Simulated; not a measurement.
# ThGeO4 (I4_1/amd): V_O, q = +1

Wanted: the geometry of V_O at charge +1 in ThGeO4 (I4_1/amd), and the states that it brings. We take a cell of 48 host atoms with 1 O taken out.

Program: an electronic-structure code. Level of theory: plane-wave PAW DFT, PBEsol; relaxation and single points of a defect supercell at fixed charge in a uniform background. Results are calculated unless marked as measured.

Report form: the programs' logs are mostly left out.

**1. The starting structure**

The cell holds 47 atoms: 8 Th, 8 Ge and 31 O. Cell: a = 9.748 Å, b = 9.748 Å, c = 10.235 Å, α = 58.3°, β = 58.3°, γ = 63.3°. It derives from ThGeO4 (space group I4_1/amd). Nearest the centre at fractional (0.319, 0.502, 0.498): Ge15 at 1.76 Å, Th5 at 2.34 Å, Th2 at 2.48 Å, O19 at 2.64 Å, O40 at 2.74 Å, O33 at 2.99 Å, O46 at 2.99 Å, O21 at 3.11 Å. The cell carries charge +1.

Screening for the image-charge correction: ε∞ = (3.93, 3.93, 4.27), ε0 = (14.55, 14.55, 13.71), from a response run on this crystal (DFPT, PBEsol) at that run's own cell.

The cell's shortest repeat is 9.7 Å.

The total moment is held at 1 μB.

**2. Relaxing the atoms, PBEsol**

Each atom starts 0.05 Å or so off its site in a random direction: a symmetric start keeps its symmetry, and would miss off-centre moves and Jahn–Teller distortions. Forces are taken at the zone centre alone. The cell holds 1 electron fewer than the neutral one, with a uniform background that keeps it neutral on the whole. The electron count is odd, so at least one spin is unpaired; this run locks the moment at 1 μB.

The input, qp1_M1.relax/input.yaml:

```yaml
crystal:
  lattice:
    - [0.0, 7.23753662, 6.53044721]
    - [7.23753662, 0.0, 6.53044721]
    - [7.23753662, 7.23753662, 0.0]
  atoms:
    - { symbol: Th, position: [0.0, 0.0, 0.5] }
    - { symbol: Th, position: [0.25, 0.25, 0.75] }
    - { symbol: Th, position: [0.5, 0.5, 0.0] }
    - { symbol: Th, position: [0.75, 0.75, 0.25] }
    - { symbol: Th, position: [0.125, 0.625, 0.375] }
    - { symbol: Th, position: [0.375, 0.875, 0.625] }
    - { symbol: Th, position: [0.625, 0.125, 0.875] }
    - { symbol: Th, position: [0.875, 0.375, 0.125] }
[... 36 atom lines left out ...]
    - { symbol: O, position: [0.18082831, 0.99820532, 0.81917169] }
    - { symbol: O, position: [0.43082831, 0.24820532, 0.06917169] }
    - { symbol: O, position: [0.68082831, 0.49820532, 0.31917169] }
    - { symbol: O, position: [0.93082831, 0.74820532, 0.56917169] }
  supercell: [1, 1, 1]
  defects: [{ vacancy: 29 }]
total_charge: 1
basis:
  ecutwfc: 420
  xc_grid: 2
hamiltonian:
  xc: pbesol
kpoints:
  mp_grid: { grid: [1, 1, 1] }
magnetization:
  spin_polarized: true
  initial_magnetization: 1
  spin_locking: { lock_magnetization: hard }
scf:
  occupations: { method: fixed }
  max_iter: 60
output:
  forces: true
  charged_corrections:
    epsilon: [3.93, 3.93, 4.27]
    static_epsilon: [14.55, 14.55, 13.71]
relax:
  f_tol: 0.02
  max_steps: 80
  random_displacement: { amplitude: 0.05, seed: 6471 }
checkpoint:
  write: "../qp1_M1.relax.run"
  compress: false
  write_wavefunctions: true
  write_every: 100000
```

Run with:

```console
dft run input.yaml --threads 4 --pin off --max-ram 7536MiB --backend cpu --events-out ev --progress --plain --runs-dir out
```

The job ended after 49 s (4 threads of Arm Neoverse V1, shared host; peak memory 1.4 GiB; 3.2 min of CPU time).

Step by step:

```csv
step,energy less that of the first step (eV),largest force component (eV/Å)
1,0.0000,2.0130
2,-0.7011,1.8345
3,-1.2733,0.2157
4,-1.2824,0.2641
5,-1.2896,0.0178
6,-1.2896,0.0178
```

The atoms that moved most (Å, from the sites as typed, ahead of the random displacement, the mean shift of all atoms taken out):

```csv
atom,dx,dy,dz,length
Th2,0.000,0.091,-0.097,0.133
Th5,0.000,-0.110,-0.024,0.112
O22,0.021,0.089,-0.050,0.104
O25,-0.021,0.088,-0.050,0.104
O40,0.000,0.033,0.097,0.103
O26,0.047,-0.066,0.033,0.087
O21,-0.047,-0.066,0.033,0.087
O19,0.000,-0.062,-0.045,0.077
```

The largest force component ends at 0.0178 eV/Å, within the tolerance of 0.02 eV/Å. The energy fell by 1.29 eV, counted from the randomly displaced start.

Neighbours of the ideal centre at the end:

```csv
atom,distance (Å)
Ge15,1.738
Th5,2.455
O19,2.581
Th2,2.604
O40,2.631
O33,3.009
O46,3.011
O25,3.015
O22,3.016
O21,3.028
O26,3.031
```

**3. Single point**

The relaxed structure is kept and the sampling changed to a 2×2×2 shifted mesh. This run also reports how far each state near the gap is spread, and the spin density at the nuclei.

The sampling is now a 2×2×2 shifted mesh.

The input, qp1_M1.point/input.yaml:

```yaml
crystal:
  checkpoint: "../qp1_M1.relax.run"
  host: checkpoint
total_charge: 1
basis:
  ecutwfc: 420
  xc_grid: 2
hamiltonian:
  xc: pbesol
kpoints:
  mp_grid: { grid: [2, 2, 2], shift: [0.5, 0.5, 0.5] }
magnetization:
  spin_polarized: true
  initial_magnetization: 1
  spin_locking: { lock_magnetization: hard }
scf:
  occupations: { method: fermi_dirac, width: 0.01 }
  max_iter: 60
output:
  forces: true
  eigenvalues: true
  charged_corrections:
    epsilon: [3.93, 3.93, 4.27]
    static_epsilon: [14.55, 14.55, 13.71]
    defect_position: [0.319172, 0.501795, 0.498205]
  eigenstates: { localisation: true }
  populations: true
  efg: {}
checkpoint:
  read: "../qp1_M1.relax.run"
  write: "../qp1_M1.point.run"
  compress: false
  write_wavefunctions: false
  write_every: 100000
```

The job ended after 1.9 min (4 threads; peak memory 3.6 GiB).

Under PBEsol at a 2×2×2 shifted mesh the largest force component on this structure is 0.07 eV/Å.

States next to the filling edge at the first k-point, on the run's own zero (eigenstates.tsv). The participation number counts the atoms that a state is spread over, of 47; bands count from 0.

```csv
spin,band,energy (eV),occupation,participation,largest share on,share
down,190,7.242,1.00,27.6,O34,0.08
down,191,7.276,1.00,23.4,O43,0.10
down,192,7.337,1.00,25.4,O21,0.09
down,193,7.365,1.00,25.6,O23,0.08
down,194,7.481,1.00,19.8,O24,0.08
down,195,7.522,1.00,12.2,O41,0.11
down,196,9.404,0.00,4.7,Ge15,0.41
down,197,11.841,0.00,37.9,Ge12,0.06
down,198,12.412,0.00,16.4,Th5,0.19
down,199,12.486,0.00,18.9,Th5,0.12
down,200,12.640,0.00,19.8,Th8,0.10
up,191,7.268,1.00,23.7,O43,0.09
up,192,7.321,1.00,22.8,O21,0.10
up,193,7.354,1.00,25.3,O23,0.08
up,194,7.474,1.00,18.0,O24,0.09
up,195,7.519,1.00,12.0,O41,0.11
up,196,8.502,1.00,5.1,Ge15,0.38
up,197,11.787,0.00,34.5,Th5,0.07
up,198,12.317,0.00,13.4,Th5,0.22
up,199,12.474,0.00,21.5,Th5,0.10
up,200,12.612,0.00,19.3,Th2,0.10
up,201,12.685,0.00,10.3,Th5,0.24
```

Under PBEsol at the first k-point of a 2×2×2 shifted mesh, the highest filled state is spin up, spread over 5 of 47 atoms, and the lowest empty one, 0.90 eV above it, is spin down, spread over 5 of 47 atoms.

Valence electrons by atom (Löwdin), nearest atoms first, with the excess over far atoms of the same element, which can also hold differences between inequivalent host sites (the log counts sites from 0):

```csv
atom,distance from the centre (Å),electrons,excess
Ge15,1.74,12.887,0.373
Th5,2.46,10.804,0.019
O19,2.58,6.578,-0.024
Th2,2.60,10.842,0.057
O40,2.63,6.612,0.010
O33,3.01,6.573,-0.029
O46,3.01,6.573,-0.029
O25,3.01,6.607,0.005
```

The largest moments in the atoms' spheres: O19 0.11, O46 0.08, O33 0.08, Ge15 0.07, Th7 0.01, Th5 0.01 μB.

Contact couplings A = (2/3) μ0 ge μB gN μN ρs / (2S h), for each element's most abundant magnetic isotope:

```csv
atom,isotope,distance from the centre (Å),contact spin density (e/Å³),A (MHz)
Ge15,73Ge,1.74,13.3,-307.2
O19,17O,2.58,0.382,-34.3
Th7,229Th,4.96,1.52,32.5
O33,17O,3.01,0.261,-23.4
O46,17O,3.01,0.261,-23.4
Th5,229Th,2.46,0.889,19.0
Th4,229Th,4.61,0.349,7.5
O31,17O,6.51,0.0457,-4.1
O17,17O,4.60,0.0372,-3.3
O37,17O,4.49,0.0244,-2.2
```

**4. One more run at this charge**

The first relaxation is repeated from another random start, with a change in its input.

The input, qp1_M1.try0/input.yaml:

```yaml
crystal:
  lattice:
    - [0.0, 7.23753662, 6.53044721]
    - [7.23753662, 0.0, 6.53044721]
    - [7.23753662, 7.23753662, 0.0]
  atoms:
    - { symbol: Th, position: [0.0, 0.0, 0.5] }
    - { symbol: Th, position: [0.25, 0.25, 0.75] }
    - { symbol: Th, position: [0.5, 0.5, 0.0] }
[... 2 atom lines left out ...]
    - { symbol: Th, position: [0.375, 0.875, 0.625] }
[... 9 atom lines left out ...]
    - { symbol: Ge, position: [0.75, 0.75, 0.75] }
[... 3 atom lines left out ...]
    - { symbol: O, position: [0.75179468, 0.56917169, 0.93082831] }
[... 1 atom line left out ...]
    - { symbol: O, position: [0.37679468, 0.69417169, 0.12320532] }
    - { symbol: O, position: [0.62679468, 0.94417169, 0.37320532] }
[... 2 atom lines left out ...]
    - { symbol: O, position: [0.44417169, 0.12679468, 0.55582831] }
    - { symbol: O, position: [0.69417169, 0.37679468, 0.80582831] }
[... 6 atom lines left out ...]
    - { symbol: O, position: [0.49820532, 0.68082831, 0.50179468] }
[... 6 atom lines left out ...]
    - { symbol: O, position: [0.05582831, 0.37320532, 0.62679468] }
[... 5 atom lines left out ...]
    - { symbol: O, position: [0.68082831, 0.49820532, 0.31917169] }
    - { symbol: O, position: [0.93082831, 0.74820532, 0.56917169] }
  supercell: [1, 1, 1]
  defects: [{ vacancy: 29 }]
total_charge: 1
basis:
  ecutwfc: 420
  xc_grid: 2
hamiltonian:
  xc: pbesol
kpoints:
  mp_grid: { grid: [1, 1, 1] }
magnetization:
  spin_polarized: true
  initial_magnetization: 3
  spin_locking: { lock_magnetization: hard }
scf:
  occupations: { method: fixed }
  max_iter: 60
output:
  forces: true
  charged_corrections:
    epsilon: [3.93, 3.93, 4.27]
    static_epsilon: [14.55, 14.55, 13.71]
    defect_position: [0.319172, 0.501795, 0.498205]
relax:
  f_tol: 0.02
  max_steps: 40
  random_displacement: { amplitude: 0.05, seed: 6569 }
```

Elapsed: 1.9 min, on 4 threads; peak memory 1.4 GiB.

The change under test: higher spin. Keys that steer the run, such as step limits, occupations and the start, can differ too, as the input shows.

Step by step:

```csv
step,energy less that of the first step (eV),largest force component (eV/Å)
1,0.0000,3.2796
2,-1.0811,1.7921
3,-1.4802,0.7301
4,-1.4942,0.6022
5,-1.5490,0.1137
6,-1.5494,0.1833
7,-1.5534,0.0291
8,-1.5496,0.0421
9,-1.5538,0.0109
```

Relaxation step 8 was tried and not accepted.

The atoms that moved most (Å, from the sites as typed, ahead of the random displacement, the mean shift of all atoms taken out):

```csv
atom,dx,dy,dz,length
O40,0.000,0.038,0.172,0.176
Th5,0.000,-0.136,-0.017,0.137
O25,-0.023,0.104,-0.055,0.120
Th2,0.000,0.075,-0.077,0.108
Ge12,-0.001,0.074,0.054,0.091
O22,0.022,0.069,-0.053,0.090
O26,0.033,-0.052,0.021,0.065
O19,0.004,-0.052,-0.033,0.062
```

With the change (higher spin) the relaxation ends 3.948 eV above the first.

From the caveats of place-levels on the PBEsol run of this state at a 2×2×2 shifted mesh, each cut to its opening words:

- charge +1 (1 μB): the far atoms show a dipole or second moment of the defect's charge, for which the correction takes or leaves out 1.245 eV: further moments aren't read, and [...]
- charge +1 (1 μB): its displacements don't fall off away from the defect: farther atoms stand 0.029 Å off the host's places

The relaxation ends 33 meV an atom lower than the displaced start, with a largest force component of 0.011 eV/Å.

**5. What came out**

| Item | Value |
| --- | --- |
| charge | +1 |
| total moment | 1.00 μB, locked in the input |
| energy gained in the first finished relaxation of this state as set up | 1.29 eV, from the randomly displaced start |
| largest displacement from the ideal sites | 0.13 Å |
| atoms nearest to the centre | Ge 1.74, Th 2.46, O 2.58, Th 2.60, O 2.63, O 3.01, O 3.01, O 3.01, O 3.02, O 3.03, O 3.03 Å |
| highest filled state at the first k-point | spin up, spread over 5 of 47 atoms |
| lowest empty state at the first k-point | 0.90 eV above it, spin down, spread over 5 of 47 atoms |
| largest contact hyperfine coupling | -307 MHz (73Ge, Ge15) |

**Reading.** At charge +1 the cell relaxes by 1.29 eV from its start (a figure that depends in part on that start) in its first finished relaxation; after the last one (PBEsol) atoms stand up to 0.13 Å from the ideal sites; at the first k-point the highest filled state is spread over 5 of 47 atoms and the lowest empty one lies 0.90 eV above it. place-levels (PBEsol) holds charge +1 at 1 μB, and puts (+2/+1) at 1.90 eV (no change of the lowest state) and (+1/0) at 1.12 eV (no change of the lowest state) above the valence top, with a gap of 3.90 eV. The energy fell by 1.290 eV from the randomly displaced start; against the sites as typed, Th2 ends farthest off, by 0.13 Å, once the mean shift is taken out. Against a neutral run at the same places, place-levels reads the difference in charge as narrow (0.96 Å where it is widest against the cell, wide from 1.40 Å); the carrier so read can be that of either run. With the change (higher spin) the relaxation ends 3.948 eV above the first. Limits: PBEsol makes the gap too small and tends to spread out bound carriers; spin–orbit coupling, which can matter with heavy atoms, is left out.

[Logs are printed without paths, hosts, clocks, repeated set-up lines and the standing remarks that a program may print on its own settings, such as how far it seeks lower states.]

[Hosts, paths, dates, database ids (printed as entryN), source tags and the programs' standing remarks are cut or masked in the printed files.]

[A defect's name tells the site on which it was built; relaxed atoms can leave that site.]

[For some hosts the program warned that the k-mesh of the response run may be too coarse for force constants and the static dielectric constant; such warnings are not shown here.]
